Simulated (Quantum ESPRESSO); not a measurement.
# ZrO2 (Cubic zirconia): a mode Grüneisen parameter, worked out

Aim: the Grüneisen parameter and the pressure coefficient of an optical mode of ZrO2 (Cubic zirconia).

Main program and level: Quantum ESPRESSO 7.5; DFT LDA, scalar-relativistic, plane waves, PseudoDojo norm-conserving pseudopotentials.

The database entry behind the starting cell differs from later determinations by our own check (about 0.5 % short), so it need not match the best structure at ambient conditions.

### Step 1. Set-up

It takes space group Fm-3m (No. 225, cubic). Conventional cell: a = 5.024 Å, b = 5.024 Å, c = 5.024 Å, α = 90.00°, β = 90.00°, γ = 90.00°. Nearest to Zr lie 8 O at 2.18 Å. Nearest to O lie 4 Zr at 2.18 Å. Farther neighbours and most contacts between anions are not listed.

This is the cell after its relaxation at this level of theory, not the database cell from which that began.

### Step 2. Runs at several volumes

The relaxed cell is scaled uniformly; in this structure symmetry fixes all atoms, so nothing has to be relaxed anew. Each volume gets a ground state and a response at Γ. The mode followed is the highest one without the macroscopic field, of symmetry T2g; longitudinal polar modes lie higher. Cutoff 92 Ry, k mesh 8×8×8.

From the response at V/V₀ = 0.94:

The log of the run:

```text
[banners, grids, parts of the stress and lines that vanish by symmetry left out]
Program PHONON v.7.5
     Reading xml data from directory:

[...]
Exchange-correlation= PW
                           (   1   4   0   0   0   0   0)
[...]
kinetic-energy cut-off    =      92.0000  Ry
     charge density cut-off    =     368.0000  Ry
     convergence threshold     =      1.0E-18
[...]
Exchange-correlation= PW
                           (   1   4   0   0   0   0   0)
[...]
q = (   0.0000000   0.0000000   0.0000000 )
     49 Sym.Ops. (with q -> -q+G )
     G cutoff =  806.3504  (  23973 G-vectors)     FFT grid: ( 45, 45, 45)
     number of k points=    29
[...]
Mode symmetry, O_h (m-3m)  point group:
[...]
Dielectric constant
[...]
End of electric fields calculation
          Dielectric constant in cartesian axis
          (       5.725354436      -0.000000000      -0.000000000 )
          (      -0.000000000       5.725354436       0.000000000 )
          (      -0.000000000       0.000000000       5.725354436 )
          Effective charges (d Force / dE) in cartesian axis without acoustic sum rule applied (asr)
           atom    1  Zr    Mean Z*:        5.76576
      Ex  (        5.76576        0.00000        0.00000 )
      Ey  (        0.00000        5.76576       -0.00000 )
      Ez  (        0.00000       -0.00000        5.76576 )
           atom    2  O     Mean Z*:       -2.88274
      Ex  (       -2.88274        0.00000        0.00000 )
      Ey  (        0.00000       -2.88274       -0.00000 )
      Ez  (       -0.00000       -0.00000       -2.88274 )
           atom    3  O     Mean Z*:       -2.88274
      Ex  (       -2.88274        0.00000        0.00000 )
      Ey  (        0.00000       -2.88274       -0.00000 )
      Ez  (        0.00000       -0.00000       -2.88274 )
          Effective charges Sum: Mean:        0.00028
[...]
Effective charges (d Force / dE) in cartesian axis with asr applied:
           atom    1  Zr    Mean Z*:        5.76567
[...]
atom    2  O     Mean Z*:       -2.88283
[...]
atom    3  O     Mean Z*:       -2.88283
[...]
Representation #   1 modes #   1   2   3
[...]
End of self-consistent calculation
     Convergence has been achieved
     Representation #   2 modes #   4   5   6
[...]
End of self-consistent calculation
     Convergence has been achieved
     Representation #   3 modes #   7   8   9
[...]
End of self-consistent calculation
     Convergence has been achieved
[...]
Dielectric constant in cartesian axis
          (       5.725354436      -0.000000000      -0.000000000 )
          (      -0.000000000       5.725354436       0.000000000 )
          (      -0.000000000       0.000000000       5.725354436 )
          Effective charges (d Force / dE) in cartesian axis without acoustic sum rule applied (asr)
           atom    1  Zr    Mean Z*:        5.76576
      Ex  (        5.76576        0.00000        0.00000 )
      Ey  (        0.00000        5.76576       -0.00000 )
      Ez  (        0.00000       -0.00000        5.76576 )
           atom    2  O     Mean Z*:       -2.88274
      Ex  (       -2.88274        0.00000        0.00000 )
      Ey  (        0.00000       -2.88274       -0.00000 )
      Ez  (       -0.00000       -0.00000       -2.88274 )
           atom    3  O     Mean Z*:       -2.88274
      Ex  (       -2.88274        0.00000        0.00000 )
      Ey  (        0.00000       -2.88274       -0.00000 )
      Ez  (        0.00000       -0.00000       -2.88274 )
          Effective charges Sum: Mean:        0.00028
[...]
Effective charges (d Force / dE) in cartesian axis with asr applied:
           atom    1  Zr    Mean Z*:        5.76567
[...]
atom    2  O     Mean Z*:       -2.88283
[...]
atom    3  O     Mean Z*:       -2.88283
[...]
q = (    0.000000000   0.000000000   0.000000000 )
[...]
freq (    1) =      -0.027585 [THz] =      -0.920148 [cm-1]
     freq (    2) =      -0.027585 [THz] =      -0.920148 [cm-1]
     freq (    3) =      -0.027585 [THz] =      -0.920148 [cm-1]
     freq (    4) =       9.947397 [THz] =     331.809434 [cm-1]
     freq (    5) =       9.947397 [THz] =     331.809434 [cm-1]
     freq (    6) =       9.947397 [THz] =     331.809434 [cm-1]
     freq (    7) =      19.159895 [THz] =     639.105319 [cm-1]
     freq (    8) =      19.159895 [THz] =     639.105319 [cm-1]
     freq (    9) =      19.159895 [THz] =     639.105319 [cm-1]
[...]
Mode symmetry, O_h (m-3m)  point group:
     freq (   1-   3) =         -0.9  [cm-1]   --> T_1u G_15  G_4- I
     freq (   4-   6) =        331.8  [cm-1]   --> T_1u G_15  G_4- I
     freq (   7-   9) =        639.1  [cm-1]   --> T_2g G_25' G_5+ R

   JOB DONE.
```

One volume, V/V₀ = 0.97, is held back as a test.

```tsv
V/V₀	volume (Å³/atom)	pressure (GPa)	ω (cm⁻¹)
0.94	9.935	19.10	639.11
0.97	10.252	8.81	held back
1	10.569	0.00	582.80
1.03	10.886	-7.53	556.98
1.06	11.204	-13.98	532.59
```

### Step 3. The fit

The mode Grüneisen parameter is γ = −d ln ω / d ln V.

```tsv
ln(V/V₀)	ln ω
-0.0619	6.4601
0.0000	6.3678
0.0296	6.3225
0.0583	6.2778
```

A straight line through these points has the slope -1.515, so γ = 1.52; at V/V₀ = 0.97 it predicts ω = exp(6.3669 + 0.0462) = 609.74 cm⁻¹.

A parabola of pressure against ln V through V/V₀ = 0.97, 1 and 1.03 gives the bulk modulus B = −dP/d ln V = 272 GPa at V₀. With ω₀ from the fitted line the pressure coefficient follows as dω/dP = γ ω₀ / B = 1.52 × 582.2 / 272 = 3.25 cm⁻¹/GPa.

### Step 4. The run that was held back

The log of the run:

```text
[banners, grids, parts of the stress and lines that vanish by symmetry left out]
[banner, memory and clock lines left out]
Program PHONON v.7.5

[...]
Exchange-correlation= PW
                           (   1   4   0   0   0   0   0)
[...]
kinetic-energy cut-off    =      92.0000  Ry
     charge density cut-off    =     368.0000  Ry
     convergence threshold     =      1.0E-18
[...]
Exchange-correlation= PW
                           (   1   4   0   0   0   0   0)
[...]
q = (   0.0000000   0.0000000   0.0000000 )
     49 Sym.Ops. (with q -> -q+G )
     G cutoff =  823.4168  (  24693 G-vectors)     FFT grid: ( 45, 45, 45)
     number of k points=    29
[...]
Mode symmetry, O_h (m-3m)  point group:
[...]
Dielectric constant
[...]
End of electric fields calculation
          Dielectric constant in cartesian axis
          (       5.744400858       0.000000000       0.000000000 )
          (       0.000000000       5.744400858      -0.000000000 )
          (       0.000000000      -0.000000000       5.744400858 )
          Effective charges (d Force / dE) in cartesian axis without acoustic sum rule applied (asr)
           atom    1  Zr    Mean Z*:        5.75266
      Ex  (        5.75266        0.00000       -0.00000 )
      Ey  (        0.00000        5.75266        0.00000 )
      Ez  (       -0.00000        0.00000        5.75266 )
           atom    2  O     Mean Z*:       -2.87618
      Ex  (       -2.87618       -0.00000       -0.00000 )
      Ey  (       -0.00000       -2.87618        0.00000 )
      Ez  (       -0.00000        0.00000       -2.87618 )
[...]
(       0.000000000      -0.000000000       5.744400858 )
          Effective charges (d Force / dE) in cartesian axis without acoustic sum rule applied (asr)
           atom    1  Zr    Mean Z*:        5.75266
      Ex  (        5.75266        0.00000       -0.00000 )
      Ey  (        0.00000        5.75266        0.00000 )
      Ez  (       -0.00000        0.00000        5.75266 )
           atom    2  O     Mean Z*:       -2.87618
      Ex  (       -2.87618       -0.00000       -0.00000 )
      Ey  (       -0.00000       -2.87618        0.00000 )
      Ez  (       -0.00000        0.00000       -2.87618 )
           atom    3  O     Mean Z*:       -2.87618
      Ex  (       -2.87618       -0.00000       -0.00000 )
      Ey  (       -0.00000       -2.87618        0.00000 )
      Ez  (       -0.00000        0.00000       -2.87618 )
          Effective charges Sum: Mean:        0.00030
[...]
Effective charges (d Force / dE) in cartesian axis with asr applied:
           atom    1  Zr    Mean Z*:        5.75256
[...]
atom    2  O     Mean Z*:       -2.87628
[...]
atom    3  O     Mean Z*:       -2.87628
[...]
q = (    0.000000000   0.000000000   0.000000000 )
[...]
freq (    1) =      -0.029395 [THz] =      -0.980527 [cm-1]
     freq (    2) =      -0.029395 [THz] =      -0.980527 [cm-1]
     freq (    3) =      -0.029395 [THz] =      -0.980527 [cm-1]
     freq (    4) =       8.944368 [THz] =     298.352018 [cm-1]
     freq (    5) =       8.944368 [THz] =     298.352018 [cm-1]
     freq (    6) =       8.944368 [THz] =     298.352018 [cm-1]
     freq (    7) =      18.290850 [THz] =     610.117073 [cm-1]
     freq (    8) =      18.290850 [THz] =     610.117073 [cm-1]
     freq (    9) =      18.290850 [THz] =     610.117073 [cm-1]
[...]
Mode symmetry, O_h (m-3m)  point group:
     freq (   1-   3) =         -1.0  [cm-1]   --> T_1u G_15  G_4- I
     freq (   4-   6) =        298.4  [cm-1]   --> T_1u G_15  G_4- I
     freq (   7-   9) =        610.1  [cm-1]   --> T_2g G_25' G_5+ R
```

It gives 610.12 cm⁻¹ against the predicted 609.74 cm⁻¹, a miss of 0.4 cm⁻¹.

### Step 5. Outcome

```yaml
mode_grueneisen_parameter: 1.515
bulk_modulus: 272 GPa
pressure_coefficient: 3.25 cm⁻¹/GPa
```

In words: The highest optical mode of ZrO2 (Cubic zirconia) without the LO-TO term stiffens by 3.25 cm⁻¹ a GPa near the relaxed volume, with γ = 1.52. The power law meets all 5 runs within 0.10 %; between neighbouring volumes γ runs from 1.48 to 1.56. Such a coefficient turns a measured shift of this mode into a hydrostatic stress; uniaxial or biaxial stress splits the mode and needs deformation potentials. These are harmonic values at zero temperature for the structure held cubic, which a run at Γ can't show to be stable; the bulk modulus rests on three points.

Wall times in the study that this comes from, which may hold more runs than are used here (LDA, ZrO2, 3 atoms, k-mesh 8×8×8, cutoff 92 Ry), all on 4 MPI ranks of Intel Xeon Platinum 8375C at 2.90GHz (Ice Lake), shared host:

| program | run | runs | wall time |
| --- | --- | --- | --- |
| Quantum ESPRESSO's pw.x | SCF | 5 | 12 to 18 s each |
| Quantum ESPRESSO's ph.x | phonons by linear response | 5 | 3.6 to 4.3 min each |

Each time is that of one step. Some steps read the files of earlier runs, which need not all be listed here.

[Host names and launcher messages were left out of these logs when they were recorded.]

[Logs are printed without paths, hosts, clocks, repeated set-up lines and the standing remarks that a program may print on its own settings, such as how far it seeks lower states.]

[Hosts, paths, dates, database ids (printed as entryN), source tags and the programs' standing remarks are cut or masked in the printed files.]
